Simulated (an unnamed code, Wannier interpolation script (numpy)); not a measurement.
# LuN: Hall response under strain

Aim: follow the Hall conductivities of LuN as the cell is strained.

Main program and level: unnamed code; PBE, plane waves, spinors with spin–orbit coupling; Wannier interpolation.

This is a report of a sequence of runs, with most program output left out.

## Step 1: The starting structure

Symmetry: Fm-3m, No. 225, cubic system. Conventional cell: a = 4.766 Å, b = 4.766 Å, c = 4.766 Å, α = 90.00°, β = 90.00°, γ = 90.00°. Nearest to Lu lie 6 N at 2.38 Å. N has 6 Lu at 2.38 Å nearest. Farther neighbours and most contacts between anions are not listed.

Structure file:

```cif
data_structure
_symmetry_space_group_name_H-M 'Fm-3m'
_symmetry_Int_Tables_number 225
_cell_length_a 4.7660
_cell_length_b 4.7660
_cell_length_c 4.7660
_cell_angle_alpha 90.000
_cell_angle_beta 90.000
_cell_angle_gamma 90.000
_cell_volume 108.26
loop_
_atom_site_label
_atom_site_type_symbol
_atom_site_symmetry_multiplicity
_atom_site_Wyckoff_symbol
_atom_site_fract_x
_atom_site_fract_y
_atom_site_fract_z
_atom_site_occupancy
Lu1 Lu 4 a 0.00000 0.00000 0.00000 1
N1 N 4 b 0.50000 0.00000 0.00000 1
```

The cell is taken from the Crystallography Open Database. 

## Step 2: SCF on spinors, the unnamed code

A spin Hall current needs spin–orbit coupling here, so the states are spinors from the start. The run fixes the density and the energy scale for the windows of the Wannier step. A path through the zone is solved too, as a test for the model.

input.yaml

```yaml
crystal:
  lattice:
    - [0.0, 2.383, 2.383]
    - [2.383, 0.0, 2.383]
    - [2.383, 2.383, 0.0]
  atoms:
    - { symbol: Lu, position: [0.0, 0.0, 0.0] }
    - { symbol: "N", position: [0.5, 0.5, 0.5] }
kpoints:
  mp_grid: { grid: [8, 8, 8] }
  band_path:
    path:
      - [0.0, 0.0, 0.0]
      - [0.5, 0.0, 0.5]
      - [0.625, 0.25, 0.625]
      - [0.375, 0.375, 0.75]
      - [0.0, 0.0, 0.0]
      - [0.5, 0.5, 0.5]
    npoints: 15
scf:
  occupations: { method: fermi_dirac, width: 0.05 }
  n_extra_bands: 14
  max_iter: 120
hamiltonian:
  xc: pbe
magnetization:
  noncollinear: true
  spin_orbit: true
output:
  write_bands: true
  eigenvalues: true
checkpoint:
  write: ck
```

The run is started by

```sh
$ dft run input.yaml --threads 4 --pin off --max-ram 9216MiB --backend cpu --events-out ev --progress --plain --runs-dir out
```

The job ended after 3.3 s (4 threads of Intel Xeon Platinum 8488C (Sapphire Rapids), shared host; peak memory 0.59 GiB).

Numbers from this step:

```yaml
fermi_energy: 16.65 eV
```

The run, held to time reversal, converged; its Fermi energy lies at 16.65 eV on this program's zero.

## Step 3: Wannier functions

The dense sums are done on a tight-binding model made from this coarse mesh. The frozen window covers the Fermi energy, where the model has to be best; the outer window reaches high to give the trial orbitals states to project on.

Trial orbitals: Lu 6s, Lu 5d, Lu 4f, N 2s and N 2p (34 spinor functions). The windows are counted from the Fermi energy of the run before: outer to 17.0 eV above it, frozen to 3.0 eV.

input.yaml, the sections that differ from step 2:

```yaml
kpoints:
  mp_grid: { grid: [8, 8, 8] }
checkpoint:
  read: ck
output:
  wannier:
    kmesh: [5, 5, 5]
    projections:
      - { species: Lu, l: s, shell: 6 }
      - { species: Lu, l: d, shell: 5 }
      - { species: Lu, l: f, shell: 4 }
      - { species: "N", l: s, shell: 2 }
      - { species: "N", l: p, shell: 2 }
    seedname: w
    disentanglement: { window: [2.51, 33.64], frozen_window: [2.51, 19.65] }
# crystal, scf, hamiltonian, magnetization: as in step 2
```

The job ended after 4.6 s (4 threads; peak memory 0.73 GiB).

The run wrote the overlaps, projections and energies for the next step.

## Step 4: Interpolation on dense meshes

Now the model is summed over the zone. Several meshes show the convergence; the finer ones use the symmetry of the state to skip equivalent points.

A script picks the subspace from the projections, lowers the spread by a short descent, and takes spin and orbital operators from the orthonormalised projections. Pairs of states closer than 0.02 eV are damped in the spin and orbital sums (the key broadening serves the optics alone). Meshes are rounded to multiples of the Wannier mesh, and the results are averaged over the point group, which imposes its zeros and equalities. The tops of the windows are set anew from the energies on the Wannier mesh. 

berry.in

```
seed = w
model = projections
fermi_energy = 16.65218
temperature = 300
threads = 4
electrons = 22
meshes = 30 30 30  60 60 60  90 90 90
reduce_mesh = true
outer_window = 2.51 32.41
frozen_window = 2.51 19.65
subspace_iterations = 15
spread_steps = 150
start = atomic
broadening = 0.1
bands_file = bands.tsv
path = 0 0 0  0.5 0 0.5  0.625 0.25 0.625  0.375 0.375 0.75  0 0 0  0.5 0.5 0.5
check_window = 1.5
```

The run is started by

```sh
$ python berry.py berry.in
```

Elapsed: 52 s, on 4 threads; peak memory 0.49 GiB.

Counting electrons on the dense mesh moves the Fermi energy by +36 meV from the typed one; the mesh and smearing of the self-consistent run and the miss of the model all enter. All sums of the script use the moved value.

The model follows the run's bands within 1.5 eV of the Fermi energy to 12 meV r.m.s. and 42 meV at worst, inside the 50 and 400 meV that were set as limits.

On the meshes from coarse to fine the spin Hall component z:xy at 300 K reads -1, -1 and -2 (hbar/e) S/cm. The value is small.

T = 300 K, mesh [90, 90, 90]. Spin Hall conductivity, z:xy = x:yz = y:zx against shift of the Fermi energy, zero at the neutral filling:

```
shift of the Fermi energy (eV)  spin Hall conductivity, z:xy = x:yz = y:zx ((hbar/e) S/cm)
                         -1.50                                                       -12.3
                         -1.40                                                         -31
                         -1.30                                                       -30.2
                         -1.20                                                       -24.2
                         -1.10                                                         -21
                         -1.00                                                       -30.5
                         -0.90                                                       -62.2
                         -0.80                                                        -120
                         -0.65                                                       -45.7
                         -0.55                                                          43
                         -0.45                                                        36.4
                         -0.35                                                        25.9
                         -0.25                                                        16.7
                         -0.15                                                         9.5
                         -0.05                                                         5.7
                          0.00                                                        -1.6
                          0.05                                                         -11
                          0.15                                                       -16.3
                          0.25                                                       -17.6
                          0.35                                                       -18.4
                          0.45                                                       -18.9
                          0.55                                                       -19.2
                          0.65                                                       -19.3
                          0.80                                                       -19.3
                          0.90                                                       -19.3
                          1.00                                                       -19.3
                          1.10                                                       -19.3
                          1.20                                                       -19.3
                          1.30                                                       -19.3
                          1.40                                                       -19.4
                          1.50                                                       -19.6
```

## Step 5: Self-consistent run, the unnamed code

The cell is changed (axial strain -0.040, counted from the unstrained cell), and the chain is run anew.

The cell differs from the one that the last finished run ended in (a 3.370 → 3.339 Å, b 3.370 → 3.339 Å, c 3.370 → 3.440 Å, α 60.0 → 59.0°, β 60.0 → 59.0°, γ 60.0 → 62.0°).

input.yaml, the sections that differ from step 3:

```yaml
crystal:
  lattice:
    - [0.0, 2.43213919, 2.28768]
    - [2.43213919, 0.0, 2.28768]
    - [2.43213919, 2.43213919, 0.0]
  atoms:
    - { symbol: Lu, position: [0.0, 0.0, 0.0] }
    - { symbol: "N", position: [0.5, 0.5, 0.5] }
kpoints:
  mp_grid: { grid: [8, 8, 8] }
  band_path:
    path:
      - [0.0, 0.0, 0.0]
      - [0.0, 0.5, 0.5]
      - [0.25, 0.75, 0.5]
      - [0.0, 0.5, 0.0]
      - [0.0, 0.0, 0.0]
      - [0.5, 0.5, 0.0]
    npoints: 15
output:
  write_bands: true
  eigenvalues: true
checkpoint:
  write: ck
# scf, hamiltonian, magnetization: as in step 3
```

The run is started by

```sh
$ dft run input.yaml --threads 4 --pin off --max-ram 9216MiB --backend cpu --events-out ev --progress --plain --runs-dir out
```

Wall time 4.4 s (4 threads); peak memory 0.64 GiB.

Read from the output:

```
Fermi energy : 16.69 eV
```

The run, held to time reversal, converged; its Fermi energy lies at 16.69 eV on this program's zero.

## Step 6: Overlaps and projections

The Wannier step is made anew for this run.

Trial orbitals: Lu 6s, Lu 5d, Lu 4f, N 2s and N 2p (34 spinor functions). The windows are counted from the Fermi energy of the run before: outer to 18.1 eV above it, frozen to 3.0 eV.

input.yaml, the sections that differ from step 5:

```yaml
kpoints:
  mp_grid: { grid: [8, 8, 8] }
checkpoint:
  read: ck
output:
  wannier:
    kmesh: [5, 5, 5]
    projections:
      - { species: Lu, l: s, shell: 6 }
      - { species: Lu, l: d, shell: 5 }
      - { species: Lu, l: f, shell: 4 }
      - { species: "N", l: s, shell: 2 }
      - { species: "N", l: p, shell: 2 }
    seedname: w
    disentanglement: { window: [2.5, 34.76], frozen_window: [2.5, 19.69] }
# crystal, scf, hamiltonian, magnetization: as in step 5
```

Wall time 7.2 s (4 threads); peak memory 0.78 GiB; 21 s of CPU time.

The run wrote the overlaps, projections and energies for the next step.

## Step 7: Interpolation on dense meshes

The script again builds its own model from the overlaps and sums it.

berry.in

```
seed = w
model = projections
fermi_energy = 16.68587
temperature = 300
threads = 4
electrons = 22
meshes = 20 20 20  45 45 45  65 65 65
reduce_mesh = true
outer_window = 2.5 32.57
frozen_window = 2.5 19.69
subspace_iterations = 15
spread_steps = 150
start = atomic
broadening = 0.1
bands_file = bands.tsv
path = 0 0 0  0 0.5 0.5  0.25 0.75 0.5  -0 0.5 0  0 0 0  0.5 0.5 0
check_window = 1.5
```

The run is started by

```sh
$ python berry.py berry.in
```

The job ended after 43 s (4 threads; peak memory 0.41 GiB).

Counting electrons on the dense mesh moves the Fermi energy by +117 meV from the typed one; the mesh and smearing of the self-consistent run and the miss of the model all enter. All sums of the script use the moved value.

The model follows the run's bands within 1.5 eV of the Fermi energy to 47 meV r.m.s. and 150 meV at worst, inside the 50 and 400 meV that were set as limits.

On the meshes from coarse to fine the spin Hall component z:xy at 300 K reads -14, -14 and -14 (hbar/e) S/cm. The value is small.

## Step 8: Self-consistent run, the unnamed code

The cell is changed (axial strain +0.040, counted from the unstrained cell), and the chain is run anew.

The cell differs from the one that the last finished run ended in (a 3.339 → 3.406 Å, b 3.339 → 3.406 Å, c 3.440 → 3.305 Å, α 59.0 → 61.0°, β 59.0 → 61.0°, γ 62.0 → 58.0°).

input.yaml, the sections that differ from step 6:

```yaml
crystal:
  lattice:
    - [0.0, 2.33672375, 2.47832]
    - [2.33672375, 0.0, 2.47832]
    - [2.33672375, 2.33672375, 0.0]
  atoms:
    - { symbol: Lu, position: [0.0, 0.0, 0.0] }
    - { symbol: "N", position: [0.5, 0.5, 0.5] }
kpoints:
  mp_grid: { grid: [8, 8, 8] }
  band_path:
    path:
      - [0.0, 0.0, 0.0]
      - [0.0, 0.5, 0.5]
      - [0.25, 0.75, 0.5]
      - [0.0, 0.5, 0.0]
      - [0.0, 0.0, 0.0]
      - [0.5, 0.5, 0.0]
    npoints: 15
output:
  write_bands: true
  eigenvalues: true
checkpoint:
  write: ck
# scf, hamiltonian, magnetization: as in step 6
```

The run is started by

```sh
$ dft run input.yaml --threads 4 --pin off --max-ram 9216MiB --backend cpu --events-out ev --progress --plain --runs-dir out
```

It took 4.6 s on 4 threads; peak memory 0.64 GiB; 17 s of CPU time.

Numbers from this step:

```yaml
fermi_energy: 16.68 eV
```

The run, held to time reversal, converged; its Fermi energy lies at 16.68 eV on this program's zero.

## Step 9: Wannier functions

Trial orbitals: Lu 6s, Lu 5d, Lu 4f, N 2s and N 2p (34 spinor functions). The windows are counted from the Fermi energy of the run before: outer to 17.5 eV above it, frozen to 3.0 eV.

input.yaml, the sections that differ from step 8:

```yaml
kpoints:
  mp_grid: { grid: [8, 8, 8] }
checkpoint:
  read: ck
output:
  wannier:
    kmesh: [5, 5, 5]
    projections:
      - { species: Lu, l: s, shell: 6 }
      - { species: Lu, l: d, shell: 5 }
      - { species: Lu, l: f, shell: 4 }
      - { species: "N", l: s, shell: 2 }
      - { species: "N", l: p, shell: 2 }
    seedname: w
    disentanglement: { window: [2.5, 34.17], frozen_window: [2.5, 19.68] }
# crystal, scf, hamiltonian, magnetization: as in step 8
```

The job ended after 6.9 s (4 threads; peak memory 0.76 GiB).

The run wrote the overlaps, projections and energies for the next step.

## Step 10: Sums over the zone

berry.in

```
seed = w
model = projections
fermi_energy = 16.67849
temperature = 300
threads = 4
electrons = 22
meshes = 20 20 20  45 45 45  65 65 65
reduce_mesh = true
outer_window = 2.5 32.55
frozen_window = 2.5 19.68
subspace_iterations = 15
spread_steps = 150
start = atomic
broadening = 0.1
bands_file = bands.tsv
path = 0 0 0  -0 0.5 0.5  0.25 0.75 0.5  -0 0.5 -0  0 0 0  0.5 0.5 0
check_window = 1.5
```

The run is started by

```sh
$ python berry.py berry.in
```

Elapsed: 42 s, on 4 threads; peak memory 0.43 GiB; 2.3 min of CPU time.

Counting electrons on the dense mesh moves the Fermi energy by +70 meV from the typed one; the mesh and smearing of the self-consistent run and the miss of the model all enter. All sums of the script use the moved value.

The model follows the run's bands within 1.5 eV of the Fermi energy to 40 meV r.m.s. and 133 meV at worst, inside the 50 and 400 meV that were set as limits.

On the meshes from coarse to fine the spin Hall component z:xy at 300 K reads 48, 37 and 34 (hbar/e) S/cm. The last step changes it by about 7 %.

## Step 11: Trends

```
                run  spin Hall conductivity ((hbar/e) S/cm)  miss along the path near the Fermi energy, r.m.s. (eV)  core-minutes
         unstrained                                      -2                                                  0.0123           4.0
axial strain -0.040                                     -14                                                  0.0474           3.7
axial strain +0.040                                      34                                                  0.0403           3.5
```

The runs together, line z:xy. Table of spin Hall conductivity, z:xy by shift of the Fermi energy, zero at the neutral filling; values in (hbar/e) S/cm:

```csv
shift of the Fermi energy (eV),unstrained,axial strain -0.040,axial strain +0.040
-1.50,-12.3,-7.3,55.5
-1.40,-31,-7.2,-16.9
-1.35,-32,-9,1.4
-1.25,-27.4,-28.9,19.3
-1.20,-24.2,-45.7,23.3
-1.10,-21,-80.8,36.7
-1.00,-30.5,-75.2,38.4
-0.95,-42.7,-52,34.5
-0.85,-89.8,10.3,13.6
-0.75,-134,10.6,-45.7
-0.70,-112,8,-83.5
-0.60,20.8,4,-153
-0.55,43,1.8,-114
-0.45,36.4,-1.4,52.9
-0.35,25.9,0.8,69.6
-0.30,21,1.7,66.1
-0.20,12.7,-4.1,60.4
-0.10,7.8,-11.5,56
-0.05,5.7,-12.9,50.4
0.00,-1.6,-14.1,34.3
0.05,-11,-15,6.8
0.10,-14.9,-15.7,-10.3
0.20,-17.1,-16.6,-16.9
0.30,-18.1,-17.2,-18.4
0.35,-18.4,-17.4,-18.9
0.45,-18.9,-17.5,-19.5
0.55,-19.2,-17.6,-19.9
0.60,-19.3,-17.6,-20
0.70,-19.3,-17.5,-20
0.75,-19.3,-17.5,-20
0.85,-19.3,-17.4,-20
0.95,-19.3,-17.3,-19.9
1.00,-19.3,-17.3,-19.9
1.10,-19.3,-17.2,-19.8
1.20,-19.3,-17.3,-19.7
1.25,-19.3,-17.3,-19.7
1.35,-19.4,-17.3,-19.7
1.40,-19.4,-17.4,-19.7
1.50,-19.6,-17.5,-19.8
```

The three components z:xy, x:yz and y:zx, in (ħ/e) S/cm:

```csv
run,z:xy,x:yz,y:zx
unstrained,-2,-2,-2
axial strain -0.040,-14,-12,-13
axial strain +0.040,34,-13,-15
```

## Step 12: Outcome

| Quantity | Value |
| --- | --- |
| spin Hall conductivity z:xy, unstrained | -2 (hbar/e) S/cm |
| spin Hall conductivity z:xy, axial strain -0.040 | -14 (hbar/e) S/cm |
| spin Hall conductivity z:xy, axial strain +0.040 | 34 (hbar/e) S/cm |

In words: The component that moves most, z:xy, spans -14 to 34 (ħ/e) S/cm over the 3 runs whose values stand. Atoms moved with the cell and were not relaxed. Axial strain changes the main axis by the stated share at fixed volume. Only the intrinsic part is computed; wherever there are carriers, scattering adds side-jump and skew parts of either sign.

[Logs and program files are shortened in this print: banners, set-up blocks, solver, clock and traceback lines can be left out without a mark of their own.]

[Logs are printed without paths, hosts, clocks, repeated set-up lines and the standing remarks that a program may print on its own settings, such as how far it seeks lower states.]

[Hosts, paths, dates, database ids (printed as entryN), source tags and the programs' standing remarks are cut or masked in the printed files.]

[Where a cell is said to come from a database of computed structures, the database is the Materials Project.]

[Lattice constants of own cells that a recipe calls measured were typed without a cited source.]
